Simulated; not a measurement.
# Charge state +1 of Na_Si in SiO2 (P3_121)

Aim: the structure, spin and electronic states of Na_Si in SiO2 (P3_121) with charge +1. The model is a cell of 72 host atoms with 1 Si taken out and 1 Na put in.

Program: an electronic-structure code. Level of theory: plane-wave PAW DFT, r2SCAN; relaxation and single points of a defect supercell at fixed charge in a uniform background. Results are calculated unless marked as measured.

### Step 1. The structure

The cell holds 72 atoms: 23 Si, 48 O and 1 Na. Cell: a = 9.842 Å, b = 9.842 Å, c = 10.833 Å, α = 90.0°, β = 90.0°, γ = 120.0°. It derives from SiO2 (space group P3_121). Nearest the centre at fractional (0.266, 0.266, 0.500): Na10 at 0.00 Å, O9 at 1.61 Å, O14 at 1.61 Å, O16 at 1.62 Å, O4 at 1.62 Å, Si30 at 3.06 Å, Si38 at 3.06 Å, Si12 at 3.06 Å. The cell carries charge +1.

The host's dielectric constants go in as inputs: (2.49, 2.49, 2.52) for the electrons alone, (4.64, 4.64, 4.86) with the ions, computed on the host (DFPT, PBEsol, on the r2SCAN cell), and a cell off the functional's own equilibrium shifts the ionic part.

The cell's shortest repeat is 9.8 Å.

The run is spin-polarised, with the moment locked to 2 μB.

### Step 2. Geometry, r2SCAN

Random displacements of about 0.05 Å break the site symmetry at the start, so that the relaxation can reach a distorted minimum if there is one. Forces are taken at one point at (¼, ¼, ¼). The cell holds 1 electron fewer than the neutral one, with a uniform background that keeps it neutral on the whole. The moment is locked at 2 μB to get this spin state; other moments, where tried, are runs of their own.

Contents of qp1_M2.relax/input.yaml:

```yaml
crystal:
  lattice:
    - [9.84220413, 0.0, 0.0]
    - [-4.92110207, 8.52359881, 0.0]
    - [0.0, 0.0, 10.83306953]
  atoms:
    - { symbol: Si, position: [0.26551436, 0.26551436, 0.0] }
    - { symbol: Si, position: [0.0, 0.23448564, 0.33333333] }
    - { symbol: Si, position: [0.23448564, 0.0, 0.16666667] }
    - { symbol: O, position: [0.13451903, 0.2066065, 0.39229212] }
    - { symbol: O, position: [0.2933935, 0.42791253, 0.05895878] }
    - { symbol: O, position: [0.07208747, 0.36548097, 0.22562545] }
    - { symbol: O, position: [0.2066065, 0.13451903, 0.10770788] }
    - { symbol: O, position: [0.36548097, 0.07208747, 0.27437455] }
    - { symbol: O, position: [0.42791253, 0.2933935, 0.44104122] }
    - { symbol: Na, position: [0.26551436, 0.26551436, 0.5] }
    - { symbol: Si, position: [0.0, 0.23448564, 0.83333333] }
    - { symbol: Si, position: [0.23448564, 0.0, 0.66666667] }
    - { symbol: O, position: [0.13451903, 0.2066065, 0.89229212] }
    - { symbol: O, position: [0.2933935, 0.42791253, 0.55895878] }
    - { symbol: O, position: [0.07208747, 0.36548097, 0.72562545] }
    - { symbol: O, position: [0.2066065, 0.13451903, 0.60770788] }
    - { symbol: O, position: [0.36548097, 0.07208747, 0.77437455] }
    - { symbol: O, position: [0.42791253, 0.2933935, 0.94104122] }
    - { symbol: Si, position: [0.26551436, 0.76551436, 0.0] }
    - { symbol: Si, position: [0.0, 0.73448564, 0.33333333] }
    - { symbol: Si, position: [0.23448564, 0.5, 0.16666667] }
    - { symbol: O, position: [0.13451903, 0.7066065, 0.39229212] }
    - { symbol: O, position: [0.2933935, 0.92791253, 0.05895878] }
    - { symbol: O, position: [0.07208747, 0.86548097, 0.22562545] }
    - { symbol: O, position: [0.2066065, 0.63451903, 0.10770788] }
    - { symbol: O, position: [0.36548097, 0.57208747, 0.27437455] }
    - { symbol: O, position: [0.42791253, 0.7933935, 0.44104122] }
    - { symbol: Si, position: [0.26551436, 0.76551436, 0.5] }
    - { symbol: Si, position: [0.0, 0.73448564, 0.83333333] }
    - { symbol: Si, position: [0.23448564, 0.5, 0.66666667] }
    - { symbol: O, position: [0.13451903, 0.7066065, 0.89229212] }
    - { symbol: O, position: [0.2933935, 0.92791253, 0.55895878] }
    - { symbol: O, position: [0.07208747, 0.86548097, 0.72562545] }
    - { symbol: O, position: [0.2066065, 0.63451903, 0.60770788] }
    - { symbol: O, position: [0.36548097, 0.57208747, 0.77437455] }
    - { symbol: O, position: [0.42791253, 0.7933935, 0.94104122] }
    - { symbol: Si, position: [0.76551436, 0.26551436, 0.0] }
    - { symbol: Si, position: [0.5, 0.23448564, 0.33333333] }
    - { symbol: Si, position: [0.73448564, 0.0, 0.16666667] }
    - { symbol: O, position: [0.63451903, 0.2066065, 0.39229212] }
    - { symbol: O, position: [0.7933935, 0.42791253, 0.05895878] }
    - { symbol: O, position: [0.57208747, 0.36548097, 0.22562545] }
    - { symbol: O, position: [0.7066065, 0.13451903, 0.10770788] }
    - { symbol: O, position: [0.86548097, 0.07208747, 0.27437455] }
    - { symbol: O, position: [0.92791253, 0.2933935, 0.44104122] }
    - { symbol: Si, position: [0.76551436, 0.26551436, 0.5] }
    - { symbol: Si, position: [0.5, 0.23448564, 0.83333333] }
    - { symbol: Si, position: [0.73448564, 0.0, 0.66666667] }
    - { symbol: O, position: [0.63451903, 0.2066065, 0.89229212] }
    - { symbol: O, position: [0.7933935, 0.42791253, 0.55895878] }
    - { symbol: O, position: [0.57208747, 0.36548097, 0.72562545] }
    - { symbol: O, position: [0.7066065, 0.13451903, 0.60770788] }
    - { symbol: O, position: [0.86548097, 0.07208747, 0.77437455] }
    - { symbol: O, position: [0.92791253, 0.2933935, 0.94104122] }
    - { symbol: Si, position: [0.76551436, 0.76551436, 0.0] }
    - { symbol: Si, position: [0.5, 0.73448564, 0.33333333] }
    - { symbol: Si, position: [0.73448564, 0.5, 0.16666667] }
    - { symbol: O, position: [0.63451903, 0.7066065, 0.39229212] }
    - { symbol: O, position: [0.7933935, 0.92791253, 0.05895878] }
    - { symbol: O, position: [0.57208747, 0.86548097, 0.22562545] }
    - { symbol: O, position: [0.7066065, 0.63451903, 0.10770788] }
    - { symbol: O, position: [0.86548097, 0.57208747, 0.27437455] }
    - { symbol: O, position: [0.92791253, 0.7933935, 0.44104122] }
    - { symbol: Si, position: [0.76551436, 0.76551436, 0.5] }
    - { symbol: Si, position: [0.5, 0.73448564, 0.83333333] }
    - { symbol: Si, position: [0.73448564, 0.5, 0.66666667] }
    - { symbol: O, position: [0.63451903, 0.7066065, 0.89229212] }
    - { symbol: O, position: [0.7933935, 0.92791253, 0.55895878] }
    - { symbol: O, position: [0.57208747, 0.86548097, 0.72562545] }
    - { symbol: O, position: [0.7066065, 0.63451903, 0.60770788] }
    - { symbol: O, position: [0.86548097, 0.57208747, 0.77437455] }
    - { symbol: O, position: [0.92791253, 0.7933935, 0.94104122] }
  host:
    repeats: [2, 2, 2]
    atoms:
      - { symbol: Si, position: [0.53102872, 0.53102872, 0.0] }
      - { symbol: Si, position: [0.0, 0.46897128, 0.66666667] }
      # ... 7 more atoms of the perfect host
total_charge: 1
basis:
  ecutwfc: 500
  xc_grid: 2
hamiltonian:
  xc: r2scan
  pseudopotentials: { kind: paw, paw: { folder: soft_1 } }
kpoints:
  mp_grid: { grid: [1, 1, 1], shift: [0.25, 0.25, 0.25] }
magnetization:
  spin_polarized: true
  initial_magnetization: 2
  spin_locking: { lock_magnetization: hard }
scf:
  occupations: { method: fixed }
  max_iter: 100
output:
  forces: true
  charged_corrections:
    epsilon: [2.49, 2.49, 2.52]
    static_epsilon: [4.64, 4.64, 4.86]
    defect_position: [0.265514, 0.265514, 0.5]
relax:
  f_tol: 0.02
  max_steps: 80
  random_displacement: { amplitude: 0.05, seed: 4239 }
checkpoint:
  write: "../qp1_M2.relax.run"
  compress: false
  write_wavefunctions: true
  write_every: 100000
```

Command:

```console
$ dft run input.yaml --threads 4 --pin off --max-ram 15073MiB --backend cpu --events-out ev --progress --plain --runs-dir out
```

Numbers of over 12 decimals in the logs are rounded to 6 here.

Log:

```text
[... repeated set-up lines and file paths are left out, and long positions are rounded to six places ...]
Warning: This run holds its total moment fixed (magnetization.spin_locking.lock_magnetization: hard) and mixes its density by anderson or broyden (scf.mixing.algorithm, typed or taken by auto). [...]
Engine: dft, aarch64-unknown-linux-gnu
Pseudopotentials: kind: paw
Pseudopotential: Si, paw, valence charge 4, recommended cutoff 500 eV (meta_gga), soft_1/Si.paw
Pseudopotential: O, paw, valence charge 6, recommended cutoff 500 eV (meta_gga), soft_1/O.paw
Pseudopotential: Na, paw, valence charge 9, recommended cutoff 500 eV (meta_gga), soft_1/Na.paw
Functional definition: r2SCAN
  parameter k0 = 0.174
  parameter k1 = 0.065
  parameter a1 = 4.9479
  exchange = r2scan_x(k0 = k0, k1 = k1, a1 = a1)
  correlation = r2scan_c
Crystal: 72 atoms, lattice volume = 908.797 Å³
Basis set: ecut = 500 eV, 23025 PW (Γ), exchange–correlation on 144×144×160 points (8 copies of the dense FFT grid, shifted against one another)
Bands: 267, of which v1, the nominal top of the filled ones, is band 194 counted from 1 (193 counted from 0)
Symmetry: 1 space group operations
k-points: 1
Non-local potential: Si, projectors of the file, l = 0: 2, l = 1: 2, l = 2: 1
Non-local potential: O, projectors of the file, l = 0: 2, l = 1: 2, l = 2: 1
Non-local potential: Na, projectors of the file, l = 0: 3, l = 1: 2, l = 2: 1
PAW form: soft (Blöchl's): semilocal exchange-correlation on the pseudo side does not see the compensation charge
PAW frozen core: Si, regenerated for the run's functional (the file was generated under x = pbe(κ = 0.804, μ = 0.219515), c = pbe(β = 0.066725))
PAW frozen core: O, regenerated for the run's functional (the file was generated under x = pbe(κ = 0.804, μ = 0.219515), c = pbe(β = 0.066725))
PAW frozen core: Na, regenerated for the run's functional (the file was generated under x = pbe(κ = 0.804, μ = 0.219515), c = pbe(β = 0.066725))
PAW one-centre angular grid: Si, 302 points (default); XC on 160 Gauss nodes
PAW one-centre angular grid: O, 302 points (default); XC on 160 Gauss nodes
PAW one-centre angular grid: Na, 302 points (default); XC on 317 of its mesh's 2451 points in the sphere
Initial density: superposition of atomic densities (chi_scale 0.1, normalization cell, long waves kept (reshape's long-wave potential 0.25 eV rms))
Starting moments: Σ|m| = 2 μB on 72 of 72 sites
Initial wavefunctions: pseudopotential atomic-orbital guess
Functional: x = r2scan, c = r2scan; τ floored in thin density (d = 2e-4 eV/Å³)
SCF iter   1: F=—  HF=-43588.668747 eV  |F-HF|=—  |Δ(HF+E_count)|=         —  Δρ=6.93e-2 (↑6.93e-2 ↓6.88e-2)  dr2=1.94e2  dr2_τ=4.11e0  dr2_m=3.86e-1  M=2.000 μB ∫|m|=2.033 μB  β_m=1.20  ethr=3.10e-3  ⟨swp⟩=6.0  Hψ=1734  notcnv=0  defer=137
preconditioner: auto → Resta (q_TF=auto, 2.367 Å⁻¹)  ε∞=2.6  [insulator: Δε(μ)=0.008 eV  Ē_g=18.929 eV  n_scr=212 (ndim 8)  ℏωp=24.0 eV  f_vac=0.004  ε∞_Penn≈2.6]
spin=Collinear: Resta preconditioning applied to the charge; magnetization (m = ρ↑ − ρ↓) channel mixes plain (no charge-response kernel on spin).
SCF iter   2: F=—  HF=-43556.008609 eV  |F-HF|=—  |Δ(HF+E_count)|=    3.27e1  Δρ=4.63e-2 (↑3.67e-2 ↓4.63e-2)  dr2=5.74e1  dr2_τ=1.03e0  dr2_m=1.43e0  M=2.000 μB ∫|m|=2.467 μB  β_m=1.20  ethr=3.10e-3  ⟨swp⟩=4.0  Hψ=955  notcnv=0  defer=140  κ⁻¹=1.0e0(r=1)
SCF iter   3: F=—  HF=-43552.337311 eV  |F-HF|=—  |Δ(HF+E_count)|=    3.67e0  Δρ=3.27e-2 (↑2.56e-2 ↓3.27e-2)  dr2=2.97e1  dr2_τ=5.03e-1  dr2_m=6.66e-1  M=2.000 μB ∫|m|=2.424 μB  β_m=1.20  ethr=3.10e-3  ⟨swp⟩=2.5  Hψ=945  notcnv=0  defer=141  κ⁻¹=3.3e-1(r=2)
SCF iter   4: F=—  HF=-43551.166335 eV  |F-HF|=—  |Δ(HF+E_count)|=    1.17e0  Δρ=2.62e-2 (↑2.04e-2 ↓2.62e-2)  dr2=2.38e1  dr2_τ=3.34e-1  dr2_m=5.26e-1  M=2.000 μB ∫|m|=2.429 μB  β_m=1.20  ethr=3.10e-3  ⟨swp⟩=2.0  Hψ=769  notcnv=0  defer=140  κ⁻¹=1.7e-1(r=3)
SCF iter   5: F=—  HF=-43550.896170 eV  |F-HF|=—  |Δ(HF+E_count)|=   2.70e-1  Δρ=2.35e-2 (↑1.64e-2 ↓2.35e-2)  dr2=1.26e1  dr2_τ=2.43e-1  dr2_m=6.34e-1  M=2.000 μB ∫|m|=2.414 μB  β_m=1.20  ethr=3.10e-3  ⟨swp⟩=2.0  Hψ=626  notcnv=0  defer=141  κ⁻¹=6.2e-2(r=4)
SCF iter   6: F=—  HF=-43551.255331 eV  |F-HF|=—  |Δ(HF+E_count)|=   3.59e-1  Δρ=1.55e-2 (↑1.55e-2 ↓1.31e-2)  dr2=4.69e0  dr2_τ=8.25e-2  dr2_m=3.39e-1  M=2.000 μB ∫|m|=3.576 μB  β_m=1.20  ethr=3.10e-3  ⟨swp⟩=2.0  Hψ=477  notcnv=0  defer=141  κ⁻¹=2.4e-2(r=5)
SCF iter   7: F=—  HF=-43551.283182 eV  |F-HF|=—  |Δ(HF+E_count)|=   2.79e-2  Δρ=1.29e-2 (↑1.22e-2 ↓1.29e-2)  dr2=2.12e0  dr2_τ=4.66e-2  dr2_m=3.13e-1  M=2.000 μB ∫|m|=3.718 μB  β_m=1.20  ethr=1.21e-3  ⟨swp⟩=2.0  Hψ=401  notcnv=0  defer=141  κ⁻¹=3.7e-3(r=6)
SCF iter   8: F=—  HF=-43551.711090 eV  |F-HF|=—  |Δ(HF+E_count)|=   4.28e-1  Δρ=1.16e-2 (↑1.16e-2 ↓1.12e-2)  dr2=1.92e0  dr2_τ=3.67e-2  dr2_m=2.53e-1  M=2.000 μB ∫|m|=4.042 μB  β_m=1.20  ethr=5.46e-4  ⟨swp⟩=2.5  Hψ=778  notcnv=0  defer=142  κ⁻¹=1.2e-3(r=7)
SCF iter   9: F=—  HF=-43551.955516 eV  |F-HF|=—  |Δ(HF+E_count)|=   2.44e-1  Δρ=7.79e-3 (↑7.56e-3 ↓7.79e-3)  dr2=1.15e0  dr2_τ=1.22e-2  dr2_m=3.98e-2  M=2.000 μB ∫|m|=4.161 μB  β_m=1.20  ethr=4.95e-4  ⟨swp⟩=2.5  Hψ=787  notcnv=0  defer=142  κ⁻¹=6.5e-4(r=8)
[...]
relax step  14: F+E_penalty+E_count = -43562.54601146 eV  Δ(F+E_penalty+E_count) = -2.246e-4 eV  max|allowed force component| = 7.893e-3 eV/Å  Δτ_max = 0.0212 Å  (10 SCF iters, accepted)
[...]
relax step  15: F+E_penalty+E_count = -43562.54620362 eV  Δ(F+E_penalty+E_count) = -1.922e-4 eV  max|allowed force component| = 6.536e-3 eV/Å  Δτ_max = 0.0326 Å  (11 SCF iters, accepted)
NSCF: frozen V_eff on 1 k-points
the band table was solved once a step of the walk had ended and its energy, with any forces and stress, was formed, with the checks that follow a solve (2903 applications of the Hamiltonian). They found nothing against the state; [...]
iter 1 solved again at ethr=1.21e-11 eV; its pass at ethr=3.10e-3 eV (dr2=4.71e-8 eV) is discarded
SCF iter   1: F=—  HF=-43562.546204 eV  |F-HF|=—  |Δ(HF+E_count)|=         —  Δρ=2.00e-6 (↑1.47e-6 ↓2.00e-6)  dr2=4.71e-8  dr2_τ=1.14e-9  dr2_m=1.89e-9  M=2.000 μB ∫|m|=4.405 μB  β_m=1.20  ethr=1.21e-11  ⟨swp⟩=1.0  Hψ=1490  notcnv=0
SCF iter   2: F=-43562.546204 eV  HF=-43562.546204 eV  |F-HF|=2.13e-8  |Δ(HF+E_count)|=   1.82e-8  Δρ=1.71e-6 (↑1.24e-6 ↓1.71e-6)  dr2=3.42e-8  dr2_τ=5.79e-10  dr2_m=8.93e-10  M=2.000 μB ∫|m|=4.405 μB  ethr=1.21e-11  ⟨swp⟩=3.0  Hψ=959  notcnv=0
SCF 16 converged in 2 iterations: F = -43562.546204 eV  dr2 = 3.42e-8
NSCF: frozen V_eff on 1 k-points
the band table was solved once a step of the walk had ended and its energy, with any forces and stress, was formed, with the checks that follow a solve (1844 applications of the Hamiltonian). They found nothing against the state; [...]
SCF converged after 2 iterations
Stability not checked: this state was not tested for a lower state beside it, because the mixer in use, unlike msr1, does not test its closes by its own steps (another_mixer; see scf.mixing.algorithm and scf.lower_state_search)
Magnetization: 2.0000 μB (195.0000 up, 193.0000 down)
Absolute magnetization: 4.4045 μB (∫|ρ↑−ρ↓|, with the PAW one-centre terms)
Spin contamination: 1.0178 ħ² per cell (⟨S²⟩ above its minimum at these occupations)
Per-site moments (μB) at R_I (Å): [(-7.831751540738171e-5, 0.667054), (-0.00438754, 0.656816), (1.5517701440338146e-5, 0.664598), [... 69 left out ...]
Free energy (F): -43562.546204 eV
Harris-Foulkes:  -43562.546204 eV  (|F-HF|=2.13e-8)
Internal energy: -43562.546204 eV  (E = F + TS)
E sigma→0 (E₀):  -43562.546204 eV
Fermi energy:    1.947432 (↑ 1.936318, ↓ 1.947432) eV
--- Per-component energies (eV) ---
  E_band       = -2143.552504
  E_kinetic    = 9435.627784
  E_local      = -24555.470567  (includes V_loc(G=0)·N_el)
  E_nonlocal   = 3251.906948
  E_hartree    = 8953.632331
  E_xc         = -4689.209808
  E_vxc        = -6202.235745  (∫ρ·V_xc dr)
  E_paw        = -20176.745819  (= ΣΔE_a)
  E_vpaw       = -2370.503366  (= ΣTr[D̂ρ^β])
  E_aug_tail   = 0.013387  (compensation charges beyond the density's cutoff)
  E_vtau       = 389.844181  (kinetic-family band-sum trace: ∫τ·v_τ [+ j·A + Jᵃ·Aᵃ] dr)
  E_ewald      = -15778.983057
  E_core_change = -3.317403  (= ΣΔE_core)
  E_smearing   = -0.000000  (= −TS)
  E_closure    = 0.000000  (closes the sum)
  E_deformation_potential = 11.825852  (in the stress; not in F)
  Σ components = -43562.546204   (vs F -43562.546204, Δ=0.00e0)
--- Forces (eV/Å), atoms counted from 1 ---
  atom   1  Si     0.00289819     0.00125819    -0.00375104
  atom   2  Si     0.00140476    -0.00191224     0.00185934
  [... 1 atom left out ...]
  atom   4  O     -0.00342861    -0.00090262     0.00018060
  [... 4 atoms left out ...]
  atom   9  O      0.00158899     0.00164822    -0.00374173
  atom  10  Na     0.00012326     0.00230958     0.00037034
  [... 1 atom left out ...]
  atom  12  Si    -0.00039771    -0.00141106    -0.00282944
  [... 1 atom left out ...]
  atom  14  O     -0.00207496     0.00098458     0.00152477
  [... 1 atom left out ...]
  atom  16  O      0.00071398    -0.00432088     0.00372804
  [... 13 atoms left out ...]
  atom  30  Si     0.00340348    -0.00399075    -0.00094305
  [... 1 atom left out ...]
  atom  32  O     -0.00019663    -0.00070082     0.00236245
  [... 5 atoms left out ...]
  atom  38  Si     0.00032793    -0.00348696     0.00287412
  [... 34 atoms left out ...]
  max |Σ_I F_I| component: 1.16e-3 eV/Å
--- Charged-cell corrections in eV (Makov–Payne, q = +1.000 e, ε = [4.640, 4.640, 4.860]) ---
  F (periodic)     = -43562.546204  (uncorrected; the corrections below are reported, never added to it)
  E_corr1          = +0.447975  (monopole, q²α_M/2ε̄L, of the cell on which ε is isotropic)
  F Makov-Payne    = -43562.098229  (F + E_corr1; no measured alignment; for a localised charge, not one spread in a band: unchecked)
  no potential alignment in this run, which stands beside a crystal: run the host's input off dft write-host-input, and read the two finished runs by dft place-levels (neither reads a slab, a wire or a sheet, whose cell leaves a vacuum)
--- Band table (eV) ---
  k-point 0 ↑: bands = ["-47.6847", "-18.3863", "-18.3429", "-18.2905", [... 259 left out ...] "14.8627", "14.8818", "14.9173", "14.9537"]
  k-point 0 ↓: bands = ["-47.6867", "-18.3638", "-18.2400", "-18.2196", [... 259 left out ...] "14.8716", "14.8904", "14.9400", "14.9869"]
--- Relaxed structure (15 steps of the walk, 15 accepted, 0 SCFs on fresh bases) ---
  F+E_penalty+E_count = -43562.54620362 eV   max|allowed force component| = 6.536e-3 eV/Å
  atoms:
    - { symbol: Si, position: [0.276739, 0.277239, -0.000732] }
    - { symbol: Si, position: [-0.013570, 0.221918, 0.319867] }
    [... 1 atom left out ...]
    - { symbol: O, position: [0.125075, 0.179466, 0.351267] }
    [... 4 atoms left out ...]
    - { symbol: O, position: [0.510782, 0.339914, 0.425291] }
    - { symbol: Na, position: [0.291114, 0.287694, 0.501202] }
    [... 1 atom left out ...]
    - { symbol: Si, position: [0.220236, -0.014785, 0.679592] }
    [... 1 atom left out ...]
    - { symbol: O, position: [0.336722, 0.508231, 0.571547] }
    [... 1 atom left out ...]
    - { symbol: O, position: [0.176328, 0.123333, 0.650263] }
    [... 13 atoms left out ...]
    - { symbol: Si, position: [0.227585, 0.526123, 0.678339] }
    [... 1 atom left out ...]
    - { symbol: O, position: [0.284296, 0.941775, 0.556817] }
    [... 5 atoms left out ...]
    - { symbol: Si, position: [0.526067, 0.228919, 0.318771] }
    [... 34 atoms left out ...]
```

Run time: 14 min. Hardware: 4 threads of Arm Neoverse V2, shared host; peak memory 3.6 GiB; 57 min of CPU time.

Relaxation path:

```
step  energy less that of the first step (eV)  largest force component (eV/Å)
   1                                   0.0000                          9.0819
   2                                  -4.9368                          5.1250
   3                                  -7.9083                          4.0532
   4                                  -9.3842                          1.7244
   5                                  -9.8866                          0.5316
   6                                 -10.0783                          0.2098
   7                                 -10.1476                          0.2026
   8                                 -10.1633                          0.1017
   9                                 -10.1666                          0.0926
  10                                 -10.1737                          0.0514
  11                                 -10.1740                          0.0896
  12                                 -10.1768                          0.0332
  13                                 -10.1772                          0.0090
  14                                 -10.1774                          0.0079
  15                                 -10.1776                          0.0065
```

The atoms that moved most (Å, from the sites as typed, ahead of the random displacement, the mean shift of all atoms taken out):

```
atom      dx      dy      dz  length
  O9   0.592   0.397  -0.163   0.731
 O14   0.037   0.685   0.144   0.701
 O16  -0.238  -0.095   0.468   0.534
  O4   0.046  -0.231  -0.437   0.496
 O42   0.202  -0.151  -0.227   0.340
Si38   0.289  -0.047  -0.150   0.329
Si30  -0.191   0.223   0.134   0.323
 O35  -0.224   0.098   0.201   0.317
```

The largest force component ends at 0.0065 eV/Å, within the tolerance of 0.02 eV/Å. The energy fell by 10.18 eV, counted from the randomly displaced start.

Neighbours of Na10 at the end:

```
atom  distance (Å)
  O9         2.122
 O14         2.126
 O16         2.162
  O4         2.169
Si38         3.305
Si12         3.318
Si30         3.324
 O51         3.333
 Si2         3.366
```

(Part 1 of 2 ends here.)

[Logs are printed without paths, hosts, clocks, repeated set-up lines and the standing remarks that a program may print on its own settings, such as how far it seeks lower states.]

[Hosts, paths, dates, database ids (printed as entryN), source tags and the programs' standing remarks are cut or masked in the printed files.]

[A defect's name tells the site on which it was built; relaxed atoms can leave that site.]

[For some hosts the program warned that the k-mesh of the response run may be too coarse for force constants and the static dielectric constant; such warnings are not shown here.]
